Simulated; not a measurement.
# SrCaCl2F2 (model structure): what the settings do to the optical spectrum, part 2 of 2

Aim: to see which settings the spectrum of SrCaCl2F2 (model structure) depends on, and what each costs. The cell was made here by substitution or stacking, whether or not such a phase is known. It was built so: 1 of the 2 Sr atoms of the cell replaced by Ca in the P4/nmm structure of SrClF.

DFT, PBE, plane-wave PAW, default files, scalar-relativistic, independent-particle optical response without local fields.

So far, electronic dielectric constant ε∞, mean over x, y and z (by symmetry where fewer were run): step 3 (spectrum) 3.17.

### Step 6. Scissors of 2 eV (continued)

The Im ε, E ∥ x or y has structure finer than the step of the table below, so its rows give means over 1 eV, whole bins alone (the curve runs from 0 to 30 eV). Peaks (eV: height): base run 7.2: 6.10, 8.0: 5.30, 9.4: 4.59, 12.9: 2.96, 22.4: 2.62, 26.4: 2.50; scissors of 2 eV 9.2: 6.10, 9.9: 5.30, 11.4: 4.59, 14.9: 2.96, 24.4: 2.62, 28.4: 2.50.

The runs together, line E ∥ x or y. Im ε, E ∥ x or y against photon energy; means over each step:

```csv
photon energy (eV),base run,scissors of 2 eV
5,0,0
6,0.250,0
7,3.91,0
8,4.52,0.250
9,4.27,3.91
10,3.44,4.52
11,2.15,4.27
12,2.23,3.44
13,2.30,2.15
14,1.50,2.23
15,1.34,2.30
16,1.18,1.50
17,0.766,1.34
18,0.580,1.18
19,0.464,0.766
20,0.571,0.580
21,1.14,0.464
22,1.80,0.571
23,1.57,1.14
24,0.962,1.80
25,0.484,1.57
26,1.51,0.962
27,1.74,0.484
28,0.523,1.51
29,0.365,1.74
```

ε∞ goes from 3.17 to 2.83, the least direct gap goes from 5.75 to 7.75 eV, the onset goes from 5.92 to 7.91 eV and the main peak goes from 7.16 to 9.16 eV, at about the same cost.

### Step 7. Norm-conserving files

The geometry of step 3 again, with the potentials and the cutoff changed.

Another family of potentials for the same physics.

This step: DFT, PBE, plane waves, norm-conserving files, scalar-relativistic, independent-particle optical response without local fields.

Input file input.yaml:

```yaml
crystal:
  lattice:
    - [4.0445204947, 0.0, 0.0]
    - [0.0, 4.0445204947, 0.0]
    - [0.0, 0.0, 6.9917026436]
  atoms:
    - { symbol: Sr, position: [0.5, 0.0, 0.2028105224] }
    - { symbol: Ca, position: [0.0, 0.5, 0.8092856245] }
    - { symbol: Cl, position: [0.0, 0.5, 0.3598707279] }
    - { symbol: Cl, position: [0.5, 0.0, 0.6471421339] }
    - { symbol: F, position: [0.5, 0.5, -0.0095545043] }
    - { symbol: F, position: [0.0, 0.0, -0.0095545043] }
kpoints:
  mp_grid: { grid: [6, 6, 3] }
scf:
  occupations: { method: fixed }
hamiltonian:
  xc: pbe
  pseudopotentials: { kind: nc }
output:
  optics:
    e_range: [0, 30]
    de: 0.05
    sigma: 0.1
    nscf_kmesh: { grid: [6, 6, 4] }
    bands: auto
```

The cutoff isn't typed and follows the default for these files.

On the command line:

```console
$ dft run input.yaml --threads 2 --pin off --max-ram 5120MiB --backend cpu --events-out ev --progress --plain --runs-dir out
```

Numbers of over 12 decimals in the logs are rounded to 6 here.

Log:

```text
[...]
Crystal: 6 atoms, lattice volume = 114.371 Å³
Basis set: ecut = 1320 eV, 12389 PW (Γ)
Bands: 30, of which v1, the nominal top of the filled ones, is band 24 counted from 1 (23 counted from 0)
[...]
k-points: 20 of 108 (time reversal used)
[...]
SCF 1 converged in 9 iterations: F = -4258.230404 eV  dr2 = 2.86e-8
[...]
SCF converged after 9 iterations
Free energy (F): -4258.230404 eV
[...]
Fermi energy:    4.419530 eV
[...]
(head of the table of spectra)
# eps_inf(xx yy zz) = 3.204899 3.204899 3.122687
# eps_inf_bands = all
# eps_inf_summed_bands(xx yy zz) = 3.187639 3.187639 3.105356
# eps_inf_completed(xx yy zz) = 3.204899 3.204899 3.122687
# k_sum = mesh_cells
# eps2_relative_error = 0.0004
# eps_inf_relative_error = 0.0038
# f_sum_n_eff(xx yy zz) = 35.404811 35.404811 35.407493 of n_electrons = 48.000000
# f_sum_n_eff_momentum_only(xx yy zz) = 45.305891 45.305891 45.312124
# n_bands = 113
# n_bands_set_by = photon_energy
# valid_up_to_ev = 42.132743
# evaluated_top_ev = 83.500000
# band_completion = completed
# lanczos_steps = 11
# wanted_up_to_ev = 31.281742
# change_inside_cells = 0.0003 (estimated)
```

Wall time 6.7 min (2 threads of Arm Neoverse V1, shared host); peak memory 2.5 GiB; 13 min of CPU time.

Read-outs, printed or worked out from the files:

- electronic dielectric constant ε∞, mean over x, y and z (by symmetry where fewer were run): 3.177
- absorption onset, first axis (α over 10⁴ cm⁻¹, or the direct gap if that lies higher): 5.923 eV
- main peak of Im epsilon, first axis: 7.154 eV
- least direct gap on the mesh: 5.750 eV
- bands summed: 113
- spectra valid up to: 42.13 eV
- electrons in the f-sum: 35.40

The Im ε, E ∥ x or y has structure finer than the step of the table below, so its rows give means over 1 eV, whole bins alone (the curve runs from 0 to 30 eV). Peaks (eV: height): base run 7.2: 6.10, 8.0: 5.30, 9.4: 4.59, 12.9: 2.96, 22.4: 2.62, 26.4: 2.50; norm-conserving files 7.2: 6.10, 8.0: 5.29, 9.4: 4.62, 12.9: 2.98, 22.4: 2.66, 26.4: 2.60.

The runs together, line E ∥ x or y. The Im ε, E ∥ x or y by photon energy; means over each step:

```csv
photon energy (eV),base run,norm-conserving files
5,0,0
6,0.250,0.250
7,3.91,3.90
8,4.52,4.51
9,4.27,4.29
10,3.44,3.44
11,2.15,2.15
12,2.23,2.24
13,2.30,2.32
14,1.50,1.52
15,1.34,1.35
16,1.18,1.19
17,0.766,0.779
18,0.580,0.590
19,0.464,0.470
20,0.571,0.577
21,1.14,1.15
22,1.80,1.81
23,1.57,1.60
24,0.962,0.987
25,0.484,0.490
26,1.51,1.55
27,1.74,1.81
28,0.523,0.539
29,0.365,0.377
```

ε∞ goes from 3.17 to 3.18, the least direct gap stays at 5.75 eV, the onset stays at 5.92 eV and the main peak hardly moves (7.155 to 7.154 eV), at 2.5 times the base run's time.

### Step 8. Cost and result

Times are for 2 threads of Arm Neoverse V1, shared host. Results by setting:

```csv
no.,run,least direct gap on the mesh (eV),"absorption onset, first axis (α over 10⁴ cm⁻¹, or the direct gap if that lies higher) (eV)","electronic dielectric constant ε∞, mean over x, y and z (by symmetry where fewer were run)","main peak of Im epsilon, first axis (eV)",time,memory (GiB)
1,spectrum,5.748,5.925,3.169,7.155,2.7 min,1.4
2,functional RPBE,5.923,6.187,3.091,7.300,2.7 min,1.4
3,"strain, x +1.0 %",5.735,5.885,3.156,7.100,4.7 min,1.8
4,scissors of 2 eV,7.748,7.906,2.825,9.155,2.6 min,1.4
5,norm-conserving files,5.750,5.923,3.177,7.154,6.7 min,2.5
```

### Step 9. Outcome

```yaml
electronic_dielectric_constant_eps_infinity_mean_over_x_y_and_z_by_symmetry_where_fewer_were_run_independent_particles: 3.17
absorption_onset_first_axis_alpha_over_1e4_cm_minus1_or_the_direct_gap_if_that_lies_higher: 5.92 eV
main_peak_of_im_epsilon_first_axis: 7.16 eV
```

ε∞ moves most in “scissors of 2 eV” (-11 %) and “functional RPBE” (-2 %). It changes by under 1 % in “strain, x +1.0 %” and “norm-conserving files”. The absorption coefficient passes 10⁴ cm⁻¹ at 5.92 eV, in the ultraviolet, so the visible is passed. Across the runs of step 8 the least direct gap on the mesh runs from 5.74 eV (strain, x +1.0 %) to 7.75 eV (scissors of 2 eV), while the wall time spans a factor of 2.5. Excitons and phonon-assisted transitions are missing, and so are local fields; PBE gaps are as a rule too small, which pulls the onset down and ε∞ up. In the base run ε includes the program's bounded estimate of what the bands above those summed add.

[Logs are printed without paths, hosts, clocks, repeated set-up lines and the standing remarks that a program may print on its own settings, such as how far it seeks lower states.]

[Hosts, paths, dates, database ids (printed as entryN), source tags and the programs' standing remarks are cut or masked in the printed files.]
